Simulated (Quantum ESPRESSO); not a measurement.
# FePt3 (Isoferroplatinum): which magnetic order is lowest, part 2 of 2

Does FePt3 (Isoferroplatinum) prefer parallel or opposed moments?

Quantum ESPRESSO 7.5; PBEsol; plane waves with GBRV 1.5 PBEsol potentials, no spin-orbit coupling.

So far, absolute magnetization (μB): step 2 (run 1 (ferro +)) 4.55.

## 3. Start 2: antiferro q=(0,0,1/2) +−

The cell is doubled to 8 atoms to hold this order. The wavevector q is in fractions of the reciprocal vectors of the crystal's primitive cell, as the cells of these inputs are built from it; moments change sign between cells as cos(2π q·R).

Input file pw.in:

```
&CONTROL
  calculation = 'scf'
  prefix = 'pwscf'
  outdir = './tmp'
  pseudo_dir = './pseudo'
  disk_io = 'nowf'
/
&SYSTEM
  ibrav = 0
  celldm(1) = 8
  nat = 8
  ntyp = 3
  ecutwfc = 40
  ecutrho = 280
  nbnd = 79
  occupations = 'smearing'
  smearing = 'fd'
  degauss = 0.00367493
  nspin = 2
  starting_magnetization(1) = 0.175
  starting_magnetization(2) = -0.175
  starting_magnetization(3) = 0
/
&ELECTRONS
  conv_thr = 1.6d-08
  electron_maxstep = 150
  mixing_beta = 0.3
/
ATOMIC_SPECIES
Fe1    55.8450 fe_pbesol_v1.5.uspp.F.UPF
Fe2    55.8450 fe_pbesol_v1.5.uspp.F.UPF
Pt    195.0840 pt_pbesol_v1.4.uspp.F.UPF
CELL_PARAMETERS alat
   0.9127377181942    0.0000000000000    0.0000000000000
   0.0000000000000    0.9127377181942    0.0000000000000
   0.0000000000000    0.0000000000000    1.8254754363885
ATOMIC_POSITIONS crystal
Fe1     0.0000000000    0.0000000000    0.0000000000
Fe2     0.0000000000    0.0000000000    0.5000000000
Pt      0.0000000000    0.5000000000    0.2500000000
Pt      0.0000000000    0.5000000000    0.7500000000
Pt      0.5000000000    0.0000000000    0.2500000000
Pt      0.5000000000    0.0000000000    0.7500000000
Pt      0.5000000000    0.5000000000    0.0000000000
Pt      0.5000000000    0.5000000000    0.5000000000
K_POINTS automatic
12 12 6 0 0 0
```

Started as:

```bash
$ OMP_NUM_THREADS=1 mpirun -n 4 pw.x -nk 4 -in pw.in > pw.out
```

Log:

```text
[banner, memory and clock lines left out]
Program PWSCF v.7.5 starts

     Message from routine setup:
     using ibrav=0 with symmetry is DISCOURAGED, use correct ibrav instead

     bravais-lattice index     =            0
     lattice parameter (alat)  =       8.0000  a.u.
     unit-cell volume          =     778.6422 (a.u.)^3
     number of atoms/cell      =            8
     number of atomic types    =            3
     number of electrons       =       128.00
     number of Kohn-Sham states=           79
     kinetic-energy cutoff     =      40.0000  Ry
     charge density cutoff     =     280.0000  Ry
     scf convergence threshold =      1.6E-08
     mixing beta               =       0.3000
     number of iterations used =            8  plain     mixing
     Exchange-correlation= SLA  PW   PSX  PSC
                           (   1   4  10   8   0   0   0)

     celldm(1)=   8.000000  celldm(2)=   0.000000  celldm(3)=   0.000000
     celldm(4)=   0.000000  celldm(5)=   0.000000  celldm(6)=   0.000000

     crystal axes: (cart. coord. in units of alat)
               a(1) = (   0.912738   0.000000   0.000000 )
               a(2) = (   0.000000   0.912738   0.000000 )
               a(3) = (   0.000000   0.000000   1.825475 )

     reciprocal axes: (cart. coord. in units 2 pi/alat)
               b(1) = (  1.095605  0.000000  0.000000 )
               b(2) = (  0.000000  1.095605  0.000000 )
               b(3) = (  0.000000  0.000000  0.547802 )

     PseudoPot. # 1 for Fe read from file:
     fe_pbesol_v1.5.uspp.F.UPF
     Pseudo is Ultrasoft + core correction, Zval = 16.0

     PseudoPot. # 2 for Fe read from file:
     fe_pbesol_v1.5.uspp.F.UPF
     Pseudo is Ultrasoft + core correction, Zval = 16.0

     PseudoPot. # 3 for Pt read from file:
     pt_pbesol_v1.4.uspp.F.UPF
     Pseudo is Ultrasoft + core correction, Zval = 16.0

     atomic species   valence    mass     pseudopotential
     Fe1              16.00    55.84500     Fe( 1.00)
     Fe2              16.00    55.84500     Fe( 1.00)
     Pt               16.00   195.08400     Pt( 1.00)

     Starting magnetic structure
     atomic species   magnetization
     Fe1             0.175
     Fe2            -0.175
     Pt              0.000

     16 Sym. Ops., with inversion, found

   Cartesian axes

     site n.     atom                  positions (alat units)
         1        Fe1    tau(   1) = (   0.0000000   0.0000000   0.0000000  )
         2        Fe2    tau(   2) = (   0.0000000   0.0000000   0.9127377  )
         3        Pt     tau(   3) = (   0.0000000   0.4563689   0.4563689  )
         4        Pt     tau(   4) = (   0.0000000   0.4563689   1.3691066  )
         5        Pt     tau(   5) = (   0.4563689   0.0000000   0.4563689  )
         6        Pt     tau(   6) = (   0.4563689   0.0000000   1.3691066  )
         7        Pt     tau(   7) = (   0.4563689   0.4563689   0.0000000  )
         8        Pt     tau(   8) = (   0.4563689   0.4563689   0.9127377  )

     number of k points=   112  Fermi-Dirac smearing, width (Ry)=  0.0037

     Number of k-points >= 100: set verbosity='high' to print them.

     Dense  grid:    61781 G-vectors     FFT dimensions: (  40,  40,  80)

     Smooth grid:    26587 G-vectors     FFT dimensions: (  30,  30,  60)

     Check: negative core charge=   -0.000015
     Generating pointlists ...
     new r_m :   0.2662 (alat units)  2.1298 (a.u.) for type    1
     new r_m :   0.2662 (alat units)  2.1298 (a.u.) for type    2
     new r_m :   0.2662 (alat units)  2.1298 (a.u.) for type    3

     Initial potential from superposition of free atoms

     starting charge     122.9999, renormalised to     128.0000

     negative rho (up, down):  5.506E-01 5.506E-01
     Starting wfcs are   98 randomized atomic wfcs

     Self-consistent Calculation

     iteration #  1     ecut=    40.00 Ry     beta= 0.30
     Davidson diagonalization with overlap
     ethr =  1.00E-02,  avg # of iterations =  2.0

     negative rho (up, down):  5.165E-01 5.165E-01

     total energy              =   -1755.03640541 Ry
     estimated scf accuracy    <      29.12483048 Ry

     total magnetization       =     0.00 Bohr mag/cell
     absolute magnetization    =     1.26 Bohr mag/cell

     iteration #  2     ecut=    40.00 Ry     beta= 0.30
     Davidson diagonalization with overlap
     ethr =  1.00E-02,  avg # of iterations =  3.6

     negative rho (up, down):  5.167E-01 5.167E-01

     total energy              =   -1761.03074871 Ry
     estimated scf accuracy    <      63.57978534 Ry

     total magnetization       =    -0.00 Bohr mag/cell
     absolute magnetization    =     0.23 Bohr mag/cell

     [... further iterations left out ...]

     iteration # 20     ecut=    40.00 Ry     beta= 0.30
     Davidson diagonalization with overlap
     ethr =  6.04E-11,  avg # of iterations =  2.1

     negative rho (up, down):  4.985E-01 4.985E-01

     total energy              =   -1763.83440391 Ry
     estimated scf accuracy    <       0.00000006 Ry

     total magnetization       =     0.00 Bohr mag/cell
     absolute magnetization    =     7.37 Bohr mag/cell

     iteration # 21     ecut=    40.00 Ry     beta= 0.30
     Davidson diagonalization with overlap
     ethr =  4.91E-11,  avg # of iterations =  2.1

     negative rho (up, down):  4.985E-01 4.985E-01

     Magnetic moment per site  (integrated on atomic sphere of radius R)
     atom   1 (R=0.266)  charge= 14.7443  magn=  3.3224
     atom   2 (R=0.266)  charge= 14.7442  magn= -3.3224
     atom   3 (R=0.266)  charge= 13.9642  magn=  0.0000
     atom   4 (R=0.266)  charge= 13.9642  magn=  0.0000
     atom   5 (R=0.266)  charge= 13.9642  magn=  0.0000
     atom   6 (R=0.266)  charge= 13.9642  magn=  0.0000
     atom   7 (R=0.266)  charge= 13.9682  magn=  0.1542
     atom   8 (R=0.266)  charge= 13.9682  magn= -0.1542

     End of self-consistent calculation

     Number of k-points >= 100: set verbosity='high' to print the bands.

     the Fermi energy is    21.3669 ev

!    total energy              =   -1763.83440392 Ry
     estimated scf accuracy    <       0.00000001 Ry
     smearing contrib. (-TS)   =      -0.00424354 Ry
     internal energy E=F+TS    =   -1763.83016038 Ry

     The total energy is F=E-TS. E is the sum of the following terms:
     one-electron contribution =    -368.53253900 Ry
     hartree contribution      =     288.66330502 Ry
     xc contribution           =    -398.02229630 Ry
     ewald contribution        =   -1285.93863010 Ry

     total magnetization       =    -0.00 Bohr mag/cell
     absolute magnetization    =     7.37 Bohr mag/cell

     convergence has been achieved in  21 iterations
```

Wall time 25 min (4 MPI ranks of Intel Xeon at 2.50GHz (Skylake/Cascade Lake), shared host); peak memory 1.5 GiB.

Spin moment in the atom's sphere by atom:

```csv
atom,spin moment in the atom's sphere (μB)
Fe1,3.32
Fe2,-3.32
Pt3,0.00
Pt4,0.00
Pt5,0.00
Pt6,0.00
Pt7,0.15
Pt8,-0.15
```

This step gave:

```yaml
smearing_term_ts: 0.05774 eV
magnetization: 0 μB
absolute_magnetization: 7.373 μB
final_state: antiferromagnetic
```

## 4. Run 3, typed as antiferro q=(0,1/2,1/2) +−

The cell is doubled to 8 atoms to hold this order.

Input file pw.in:

```
&CONTROL
  calculation = 'scf'
  prefix = 'pwscf'
  outdir = './tmp'
  pseudo_dir = './pseudo'
  disk_io = 'nowf'
/
&SYSTEM
  ibrav = 0
  celldm(1) = 8
  nat = 8
  ntyp = 3
  ecutwfc = 40
  ecutrho = 280
  nbnd = 79
  occupations = 'smearing'
  smearing = 'fd'
  degauss = 0.00367493
  nspin = 2
  starting_magnetization(1) = 0.175
  starting_magnetization(2) = -0.175
  starting_magnetization(3) = 0
/
&ELECTRONS
  conv_thr = 1.6d-08
  electron_maxstep = 150
  mixing_beta = 0.3
/
ATOMIC_SPECIES
Fe1    55.8450 fe_pbesol_v1.5.uspp.F.UPF
Fe2    55.8450 fe_pbesol_v1.5.uspp.F.UPF
Pt    195.0840 pt_pbesol_v1.4.uspp.F.UPF
CELL_PARAMETERS alat
   0.9127377181942    0.0000000000000    0.0000000000000
   0.0000000000000    1.8254754363885    0.0000000000000
   0.0000000000000    0.9127377181942    0.9127377181942
ATOMIC_POSITIONS crystal
Fe1     0.0000000000    0.0000000000    0.0000000000
Fe2     0.0000000000    0.5000000000    0.0000000000
Pt      0.0000000000    0.0000000000    0.5000000000
Pt      0.0000000000    0.5000000000    0.5000000000
Pt      0.5000000000    0.7500000000    0.5000000000
Pt      0.5000000000    0.2500000000    0.5000000000
Pt      0.5000000000    0.2500000000    0.0000000000
Pt      0.5000000000    0.7500000000    0.0000000000
K_POINTS automatic
12 6 12 0 0 0
```

Log:

```text
     [... lines left out ...]
Program PWSCF v.7.5 starts
     [... lines left out ...]
     number of atoms/cell      =            8
     [... lines left out ...]
     number of electrons       =       128.00
     number of Kohn-Sham states=           79
     kinetic-energy cutoff     =      40.0000  Ry
     charge density cutoff     =     280.0000  Ry
     scf convergence threshold =      1.6E-08
     [... lines left out ...]
     16 Sym. Ops., with inversion, found
     [... lines left out ...]
     number of k points=   112  Fermi-Dirac smearing, width (Ry)=  0.0037
     [... lines left out ...]
     iteration # 19     ecut=    40.00 Ry     beta= 0.30
     [... lines left out ...]
     Magnetic moment per site  (integrated on atomic sphere of radius R)
     atom   1 (R=0.266)  charge= 14.7473  magn=  3.2981
     atom   2 (R=0.266)  charge= 14.7473  magn= -3.2982
     atom   3 (R=0.266)  charge= 13.9687  magn=  0.0000
     atom   4 (R=0.266)  charge= 13.9687  magn=  0.0000
     atom   5 (R=0.266)  charge= 13.9627  magn=  0.0000
     atom   6 (R=0.266)  charge= 13.9627  magn=  0.0000
     atom   7 (R=0.266)  charge= 13.9627  magn=  0.0000
     atom   8 (R=0.266)  charge= 13.9627  magn=  0.0000
     [... lines left out ...]
     the Fermi energy is    21.3629 ev
!    total energy              =   -1763.83694182 Ry
     estimated scf accuracy    <       0.00000001 Ry
     smearing contrib. (-TS)   =      -0.00423590 Ry
     [... lines left out ...]
     total magnetization       =     0.00 Bohr mag/cell
     absolute magnetization    =     7.15 Bohr mag/cell
     convergence has been achieved in  19 iterations
```

Run time: 24 min. Hardware: 4 MPI ranks; peak memory 1.5 GiB.

Spin moment in the atom's sphere by atom:

```csv
atom,spin moment in the atom's sphere (μB)
Fe1,3.30
Fe2,-3.30
Pt3,0.00
Pt4,0.00
Pt5,0.00
Pt6,0.00
Pt7,0.00
Pt8,0.00
```

Numbers from this step:

- smearing term TS: 0.05763 eV
- magnetization: 0 μB
- absolute magnetization: 7.147 μB
- final state: antiferromagnetic

## 5. The states side by side

An order is kept where moments of 0.15 μB or more survive with the typed signs; meshes match where a doubled cell samples the same k points as the first cell.

Orders:

```csv
start,final state,typed order kept,energy over the lowest (meV a seeded atom),largest site moment (μB),net moment (μB a cell of the first run),mesh matched,CPU time (s)
ferro +,ferromagnetic,yes,92.7,3.296,4.382,yes,722.1
"antiferro q=(0,0,1/2) +-",antiferromagnetic,yes,17.26,3.322,0,yes,4850
"antiferro q=(0,1/2,1/2) +-",antiferromagnetic,yes,0,3.298,0,yes,5179
```

## 6. Energy mapping

E = −Σ J e·e over ordered pairs of unit vectors, so each pair counts twice. As many shells are taken as there are differences of energy, so the couplings are solved for and no residual tests the model; further shells are folded in, and shells whose pairs keep their relative signs in all orders cancel and are not probed. Couplings from the energies:

```csv
pair,distance (Å),neighbours an atom,J (meV)
Fe-Fe,3.864,6,-4.316
Fe-Fe,5.465,12,-3.636
```

## 7. Outcome

| Property | Result |
| --- | --- |
| lowest state found | antiferromagnetic (from antiferro q=(0,1/2,1/2) +-) |
| largest site moment | 3.30 μB |
| next state with moments | antiferromagnetic, 17.3 meV a seeded atom higher |
| J of the weightiest shell (Fe-Fe, 5.46 Å; E = −Σ J e·e, ordered pairs) | -3.64 meV |

The largest moment changes by 0.79 % between the kept orders, as for well localised moments. This is the lowest of 3 collinear or spinless starts, no proof of the ground state.

[Logs and program files are shortened in this print: banners, set-up blocks, solver, clock and traceback lines can be left out without a mark of their own.]

[Logs are printed without paths, hosts, clocks, repeated set-up lines and the standing remarks that a program may print on its own settings, such as how far it seeks lower states.]

[Hosts, paths, dates, database ids (printed as entryN), source tags and the programs' standing remarks are cut or masked in the printed files.]

[Where a cell is said to come from a database of computed structures, the database is the Materials Project.]
